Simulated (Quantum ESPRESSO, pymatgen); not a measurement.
# MnCO3 (Rhodochrosite): is the PBEsol cell converged?

A determination of MnCO3 (Rhodochrosite) (doi:10.1107/S0108768195006434, 1995; from the Crystallography Open Database) has the symmetry R-3c by its coordinates and, in the standard setting, a = 4.7730 Å, c = 15.6420 Å; the temperature isn't stated. Of 1 other database entry left by a screen for date, conditions and known doubts (one for each paper, copies merged, outliers from papers on other subjects dropped), 1 agrees within 0.3 % on the edges; its volume differs by +0.3 %. The calculations give a static lattice, without the thermal and zero-point expansion that the measured cell holds, so a cell somewhat smaller than measured can be the better one. Measured, MnCO3 (Rhodochrosite) is antiferromagnetic below 32 K (as quoted in arxiv:2204.06394), and the spin runs start from parallel moments. Before PBEsol is judged against this, how far do numerical settings move its result?

Main program and level: Quantum ESPRESSO 7.5; plane-wave DFT, scalar-relativistic, without spin-orbit coupling; levels PBEsol, program as each step says.

**1. Set-up**

The structure is trigonal, space group R-3c (No. 167). Conventional cell: a = 4.773 Å, b = 4.773 Å, c = 15.642 Å, α = 90.00°, β = 90.00°, γ = 120.00°. Nearest to Mn lie 6 O at 2.19 Å. Nearest to C lie 3 O at 1.29 Å. Nearest to O lie 1 C at 1.29 Å and 2 Mn at 2.19 Å. Farther neighbours and most contacts between anions are not listed.

As a file:

```cif
data_structure
_symmetry_space_group_name_H-M 'P 1'
_symmetry_Int_Tables_number 1
_cell_length_a 5.8974
_cell_length_b 5.8974
_cell_length_c 5.8974
_cell_angle_alpha 47.741
_cell_angle_beta 47.741
_cell_angle_gamma 47.741
_cell_volume 102.87
loop_
_atom_site_label
_atom_site_type_symbol
_atom_site_fract_x
_atom_site_fract_y
_atom_site_fract_z
_atom_site_occupancy
Mn1 Mn 0.00000 0.00000 0.00000 1
Mn2 Mn 0.50000 0.50000 0.50000 1
C3 C 0.25000 0.25000 0.25000 1
C4 C 0.75000 0.75000 0.75000 1
O5 O 0.51950 0.98050 0.25000 1
O6 O 0.25000 0.51950 0.98050 1
O7 O 0.98050 0.25000 0.51950 1
O8 O 0.48050 0.01950 0.75000 1
O9 O 0.75000 0.48050 0.01950 1
O10 O 0.01950 0.75000 0.48050 1
```

**2. PBEsol, the base run (Quantum ESPRESSO, GBRV 1.5 ultrasoft)**

The work starts with PBEsol at the base settings of this series. The cutoff is 544 eV.

Contents of pw.in:

```
&control
  calculation = 'vc-relax'
  pseudo_dir = './'
  outdir = './tmp'
  disk_io = 'none'
  tstress = .true.
  tprnfor = .true.
  forc_conv_thr = 3.89e-04
  etot_conv_thr = 1.0e-4
  nstep = 60
/
&system
  ibrav = 0
  nat = 10
  ntyp = 3
  ecutwfc = 40
  ecutrho = 240
  occupations = 'smearing'
  smearing = 'fd'
  degauss = 0.00367
  nspin = 2
  starting_magnetization(1) = 0.60
/
&electrons
  conv_thr = 5.0e-08
  mixing_beta = 0.4
  electron_maxstep = 120
/
&ions
/
&cell
  press_conv_thr = 0.15
/
ATOMIC_SPECIES
  Mn 54.938 mn_pbesol_v1.5.uspp.F.UPF
  C 12.011 c_pbesol_v1.2.uspp.F.UPF
  O 15.999 o_pbesol_v1.2.uspp.F.UPF
CELL_PARAMETERS angstrom
  2.38650000 1.37784642 5.21400000
  -2.38650000 1.37784642 5.21400000
  0.00000000 -2.75569283 5.21400000
ATOMIC_POSITIONS crystal
  Mn 0.00000000 0.00000000 0.00000000
  Mn 0.50000000 0.50000000 0.50000000
  C 0.25000000 0.25000000 0.25000000
  C 0.75000000 0.75000000 0.75000000
  O 0.51950000 0.98050000 0.25000000
  O 0.25000000 0.51950000 0.98050000
  O 0.98050000 0.25000000 0.51950000
  O 0.48050000 0.01950000 0.75000000
  O 0.75000000 0.48050000 0.01950000
  O 0.01950000 0.75000000 0.48050000
K_POINTS automatic
  7 7 7 0 0 0
```

Run with:

```sh
> OMP_NUM_THREADS=1 mpirun -n 8 pw.x -nk 8 -in pw.in > pw.x.log
```

Output:

```text
Program PWSCF v.7.5 starts

     This program is part of the open-source Quantum ESPRESSO suite
     for quantum simulation of materials; please cite
         "P. Giannozzi et al., J. Phys.:Condens. Matter 21 395502 (2009);
         "P. Giannozzi et al., J. Phys.:Condens. Matter 29 465901 (2017);
         "P. Giannozzi et al., J. Chem. Phys. 152 154105 (2020);
          URL
     in publications or presentations arising from this work. More details at

     Parallel version (MPI & OpenMP), running on       8 processor cores
     Number of MPI processes:                 8
     Threads/MPI process:                     1

     MPI processes distributed on     1 nodes
     17837 MiB available memory on the printing compute node when the environment starts

     Current dimensions of program PWSCF are:
     Max number of different atomic species (ntypx) = 10
     Max number of k-points (npk) =  40000
     Max angular momentum in pseudopotentials (lmaxx) =  4
     Message from routine setup:
     using ibrav=0 with symmetry is DISCOURAGED, use correct ibrav instead

     K-points division:     npool     =       8
     Subspace diagonalization in iterative solution of the eigenvalue problem:
     a serial algorithm will be used

     G-vector sticks info
     --------------------
     sticks:   dense  smooth     PW     G-vecs:    dense   smooth      PW
     Sum        1757    1175    361                43591    23739    4037

     Using Slab Decomposition

     bravais-lattice index     =            0
     lattice parameter (alat)  =      11.1445  a.u.
     unit-cell volume          =     694.1944 (a.u.)^3
     number of atoms/cell      =           10
     number of atomic types    =            3
     number of electrons       =        74.00
     number of Kohn-Sham states=           44
     kinetic-energy cutoff     =      40.0000  Ry
     charge density cutoff     =     240.0000  Ry
     scf convergence threshold =      5.0E-08
     mixing beta               =       0.4000
     number of iterations used =            8  plain     mixing
     energy convergence thresh.=      1.0E-04
     force convergence thresh. =      3.9E-04
     press convergence thresh. =      1.5E-01
     Exchange-correlation= SLA  PW   PSX  PSC
                           (   1   4  10   8   0   0   0)
     nstep                     =           60

     celldm(1)=  11.144521  celldm(2)=   0.000000  celldm(3)=   0.000000
     celldm(4)=   0.000000  celldm(5)=   0.000000  celldm(6)=   0.000000

     crystal axes: (cart. coord. in units of alat)
               a(1) = (   0.404668   0.233635   0.884114 )
               a(2) = (  -0.404668   0.233635   0.884114 )
               a(3) = (   0.000000  -0.467270   0.884114 )

     reciprocal axes: (cart. coord. in units 2 pi/alat)
               b(1) = (  1.235581  0.713363  0.377025 )
               b(2) = ( -1.235581  0.713363  0.377025 )
               b(3) = (  0.000000 -1.426726  0.377025 )

     PseudoPot. # 1 for Mn read from file:
     ./mn_pbesol_v1.5.uspp.F.UPF
     Pseudo is Ultrasoft + core correction, Zval = 15.0
     Generated by new atomic code, or converted to UPF format
     Using radial grid of  859 points,  6 beta functions with:
                l(1) =   0
                l(2) =   0
                l(3) =   1
                l(4) =   1
                l(5) =   2
                l(6) =   2
     Q(r) pseudized with  8 coefficients,  rinner =    0.950   0.950   0.950
                                                       0.950   0.950

     PseudoPot. # 2 for C  read from file:
     ./c_pbesol_v1.2.uspp.F.UPF
     Pseudo is Ultrasoft + core correction, Zval =  4.0
     Generated by new atomic code, or converted to UPF format
     Using radial grid of  721 points,  4 beta functions with:
                l(1) =   0
                l(2) =   0
                l(3) =   1
                l(4) =   1
     Q(r) pseudized with  8 coefficients,  rinner =    1.100   1.100   1.100

     PseudoPot. # 3 for O  read from file:
     ./o_pbesol_v1.2.uspp.F.UPF
     Pseudo is Ultrasoft + core correction, Zval =  6.0
     Generated by new atomic code, or converted to UPF format
     Using radial grid of  737 points,  5 beta functions with:
[...]
Q(r) pseudized with  8 coefficients,  rinner =    0.900   0.900   0.900
                                                       0.900   0.900

     atomic species   valence    mass     pseudopotential
     Mn               15.00    54.93800     Mn( 1.00)
     C                 4.00    12.01100     C ( 1.00)
     O                 6.00    15.99900     O ( 1.00)

     Starting magnetic structure
     atomic species   magnetization
     Mn              0.600
     C               0.000
     O               0.000

     12 Sym. Ops., with inversion, found ( 6 have fractional translation)

   Cartesian axes

     site n.     atom                  positions (alat units)
         1        Mn     tau(   1) = (   0.0000000   0.0000000   0.0000000  )
         2        Mn     tau(   2) = (   0.0000000   0.0000000   1.3261717  )
         3        C      tau(   3) = (   0.0000000   0.0000000   0.6630858  )
         4        C      tau(   4) = (   0.0000000   0.0000000   1.9892575  )
[...]
12 Sym. Ops., with inversion, found ( 6 have fractional translation)

   Cartesian axes

     site n.     atom                  positions (alat units)
         1        Mn     tau(   1) = (   0.0000000   0.0000000  -0.0000000  )
         2        Mn     tau(   2) = (  -0.0000000   0.0000000   1.3104262  )
         3        C      tau(   3) = (  -0.0000000   0.0000000   0.6552131  )
         4        C      tau(   4) = (   0.0000000   0.0000000   1.9656393  )
         5        O      tau(   5) = (  -0.1841831   0.2329246   1.5288305  )
         6        O      tau(   6) = (  -0.1096270  -0.2759695   1.5288305  )
         7        O      tau(   7) = (   0.2938101   0.0430450   1.5288305  )
         8        O      tau(   8) = (   0.1841831  -0.2329245   1.0920218  )
         9        O      tau(   9) = (   0.1096270   0.2759695   1.0920218  )
        10        O      tau(  10) = (  -0.2938101  -0.0430450   1.0920218  )

     number of k points=    44  Fermi-Dirac smearing, width (Ry)=  0.0037
     [... k-point list left out ...]

     Dense  grid:    42895 G-vectors     FFT dimensions: (  60,  60,  60)

     Smooth grid:    23283 G-vectors     FFT dimensions: (  48,  48,  48)

     Estimated max dynamical RAM per process >     111.40 MB

     Estimated total dynamical RAM >     744.60 MB

     Check: negative core charge=   -0.000020
     Generating pointlists ...

     Initial potential from superposition of free atoms

     starting charge      72.9998, renormalised to      74.0000
     Starting wfcs are   58 randomized atomic wfcs

[...]
per-process dynamical memory:    86.4 Mb

     Self-consistent Calculation

[...]
total energy              =    -638.65160120 Ry
[...]
iteration #  9     ecut=    40.00 Ry     beta= 0.40
     Davidson diagonalization with overlap
     ethr =  2.64E-09,  avg # of iterations =  2.1

[...]
total cpu time spent up to now is      370.2 secs

     total energy              =    -638.65160173 Ry
     estimated scf accuracy    <       0.00000012 Ry

     total magnetization       =    10.00 Bohr mag/cell
     absolute magnetization    =    10.00 Bohr mag/cell

     iteration # 10     ecut=    40.00 Ry     beta= 0.40
     Davidson diagonalization with overlap
     ethr =  1.57E-10,  avg # of iterations =  2.1

[...]
total cpu time spent up to now is      374.8 secs

     total energy              =    -638.65160177 Ry
     estimated scf accuracy    <       0.00000001 Ry

     total magnetization       =    10.00 Bohr mag/cell
     absolute magnetization    =    10.00 Bohr mag/cell

     iteration # 11     ecut=    40.00 Ry     beta= 0.40
     Davidson diagonalization with overlap
     ethr =  1.50E-11,  avg # of iterations =  2.5

     negative rho (up, down):  0.000E+00 7.263E-04

     total cpu time spent up to now is      379.3 secs

     total energy              =    -638.65160178 Ry
     estimated scf accuracy    <          4.1E-09 Ry

     total magnetization       =    10.00 Bohr mag/cell
     absolute magnetization    =    10.00 Bohr mag/cell

     iteration # 12     ecut=    40.00 Ry     beta= 0.40
     Davidson diagonalization with overlap
     ethr =  5.60E-12,  avg # of iterations =  2.5

     negative rho (up, down):  0.000E+00 7.262E-04

     total cpu time spent up to now is      384.0 secs

     total energy              =    -638.65160178 Ry
     estimated scf accuracy    <          6.7E-10 Ry

     total magnetization       =    10.00 Bohr mag/cell
     absolute magnetization    =    10.00 Bohr mag/cell

     iteration # 13     ecut=    40.00 Ry     beta= 0.40
     Davidson diagonalization with overlap
     ethr =  9.06E-13,  avg # of iterations =  2.5

     negative rho (up, down):  0.000E+00 7.262E-04

     Magnetic moment per site  (integrated on atomic sphere of radius R)
[...]
atom   6 (R=0.090)  charge=  3.2974  magn=  0.0470
     atom   7 (R=0.090)  charge=  3.2974  magn=  0.0470
     atom   8 (R=0.090)  charge=  3.2974  magn=  0.0470
     atom   9 (R=0.090)  charge=  3.2974  magn=  0.0470
     atom  10 (R=0.090)  charge=  3.2974  magn=  0.0470

     total cpu time spent up to now is      389.0 secs

     End of self-consistent calculation
     [... eigenvalues left out ...]
     the Fermi energy is     9.5200 ev

!    total energy              =    -638.65160178 Ry
     estimated scf accuracy    <          1.4E-10 Ry
     smearing contrib. (-TS)   =      -0.00000000 Ry
     internal energy E=F+TS    =    -638.65160178 Ry

     The total energy is F=E-TS. E is the sum of the following terms:
     one-electron contribution =    -323.34227011 Ry
     hartree contribution      =     197.31943948 Ry
     xc contribution           =    -103.61942702 Ry
     ewald contribution        =    -409.00934412 Ry

     total magnetization       =    10.00 Bohr mag/cell
     absolute magnetization    =    10.00 Bohr mag/cell

     convergence has been achieved in  13 iterations

     negative rho (up, down):  0.000E+00 7.262E-04

     Forces acting on atoms (cartesian axes, Ry/au):

[...]
atom    6 type  3   force =     0.00004565   -0.00007907    0.00000000
     atom    7 type  3   force =     0.00004565    0.00007907   -0.00000000
     atom    8 type  3   force =     0.00009130    0.00000000    0.00000000
     atom    9 type  3   force =    -0.00004565    0.00007907   -0.00000000
     atom   10 type  3   force =    -0.00004565   -0.00007907    0.00000000

     Total force =     0.000224     Total SCF correction =     0.000020

     Computing stress (Cartesian axis) and pressure

     negative rho (up, down):  0.000E+00 7.262E-04
          total   stress  (Ry/bohr**3)                   (kbar)     P=       -0.07
  -0.00000077   0.00000000  -0.00000000           -0.11        0.00       -0.00
  -0.00000000  -0.00000077   0.00000000           -0.00       -0.11        0.00
  -0.00000000   0.00000000   0.00000004           -0.00        0.00        0.01

     Message from routine punch:
     Nothing written, as per user request (disk_io='none')

     [... timings left out ...]
=------------------------------------------------------------------------------=
   JOB DONE.
=------------------------------------------------------------------------------=
```

Run time: 6.5 min. Hardware: 8 MPI ranks of Arm Neoverse V1, shared host; peak memory 1.3 GiB; 52 min of CPU time.

Step by step:

```
step  energy less that of the first step (eV)  largest force (eV/Å)  volume (Å³)
   1                                   0.0000                0.5383       102.87
   2                                  -0.0079                0.3303       102.83
   3                                  -0.0214                0.0142       101.85
   4                                  -0.0233                0.0208       101.19
   5                                  -0.0234                0.0007       101.08
   6                                  -0.0234                0.0102       101.04
   7                                  -0.0235                0.0139       101.02
   8                                  -0.0235                0.0086       101.02
   9                                  -0.0235                0.0030       101.03
  10                                  -0.0215                0.0023       101.03
```

```
conventional cell, symmetrised  before   after  change
                         a (Å)   4.773   4.758  -0.3 %
                         b (Å)   4.773   4.758  -0.3 %
                         c (Å)  15.642  15.456  -1.2 %
              volume (Å³/atom)   10.29   10.10  -1.8 %
```

The atoms that moved most (Å, as changes of fractional coordinates times the final cell):

```
atom      dx      dy     dz  length
  O5   0.011   0.000  0.000   0.011
  O8  -0.011   0.000  0.000   0.011
  O7  -0.005  -0.009  0.000   0.011
  O6  -0.005   0.009  0.000   0.011
 O10   0.005   0.009  0.000   0.011
  O9   0.005  -0.009  0.000   0.011
```

Final coordinates:

```
CELL_PARAMETERS angstrom
2.37924 1.37366 5.15209
-2.37924 1.37366 5.15209
0.00000 -2.74731 5.15209
ATOMIC_POSITIONS crystal
Mn 0.00000 0.00000 0.00000
Mn 0.50000 0.50000 0.50000
C 0.25000 0.25000 0.25000
C 0.75000 0.75000 0.75000
O 0.52173 0.97827 0.25000
O 0.25000 0.52173 0.97827
O 0.97827 0.25000 0.52173
O 0.47827 0.02173 0.75000
O 0.75000 0.47827 0.02173
O 0.02173 0.75000 0.47827
```

Quantum ESPRESSO ends a cell relaxation with one calculation on a basis chosen anew, whose energy isn't comparable with those of the walk. The program keeps the symmetry of the start, so no distortion to lower symmetry was tested.

Conventional cell: a = 4.7585 Å (-0.30 %), c = 15.4563 Å (-1.19 %); volume 10.103 Å³ an atom; total moment 10.00 μB a primitive cell.

PBEsol: volume error -1.8 %. Part of it may come from the ferromagnetic order that the start imposes.

**3. PBEsol, k-mesh 4×4×4**

This run takes the base input with another k-mesh, to see whether the cell has converged in Brillouin-zone sampling.

pw.in: that of step 2 with these lines changed.

```diff
@@ -53,2 +53,2 @@
 K_POINTS automatic
-  7 7 7 0 0 0
+  4 4 4 0 0 0
```

Output:

```text
[banner, memory and clock lines left out]
Program PWSCF v.7.5 starts

          URL

     Message from routine setup:
     using ibrav=0 with symmetry is DISCOURAGED, use correct ibrav instead

     G-vector sticks info

     bravais-lattice index     =            0
     lattice parameter (alat)  =      11.1445  a.u.
     unit-cell volume          =     694.1944 (a.u.)^3
     number of atoms/cell      =           10
[...]
Computing stress (Cartesian axis) and pressure

     negative rho (up, down):  0.000E+00 7.262E-04
          total   stress  (Ry/bohr**3)                   (kbar)     P=       -0.10
[...]
0.00000000  -0.00000084   0.00000000            0.00       -0.12        0.00
   0.00000000   0.00000000  -0.00000027            0.00        0.00       -0.04

     Message from routine punch:
     Nothing written, as per user request (disk_io='none')

     [... timings left out ...]
[key lines of the parts left out:]
!    total energy              =    -638.65158709 Ry
total magnetization       =    10.00 Bohr mag/cell
the Fermi energy is     9.5194 ev
convergence has been achieved in  13 iterations
```

The job ended after 2.7 min (8 MPI ranks; peak memory 1.1 GiB; 21 min of CPU time).

Conventional cell: a = 4.7586 Å (-0.30 %), c = 15.4561 Å (-1.19 %); volume 10.103 Å³ an atom; total moment 10.00 μB a primitive cell.

PBEsol, k-mesh 4×4×4: volume error -1.8 %, against -1.8 % for PBEsol; the edges move by 0.00 % at most.

(Continued in part 2 of 2.)

[Logs are printed without paths, hosts, clocks, repeated set-up lines and the standing remarks that a program may print on its own settings, such as how far it seeks lower states.]

[Hosts, paths, dates, database ids (printed as entryN), source tags and the programs' standing remarks are cut or masked in the printed files.]

[Quantum ESPRESSO's closing line is left out.]
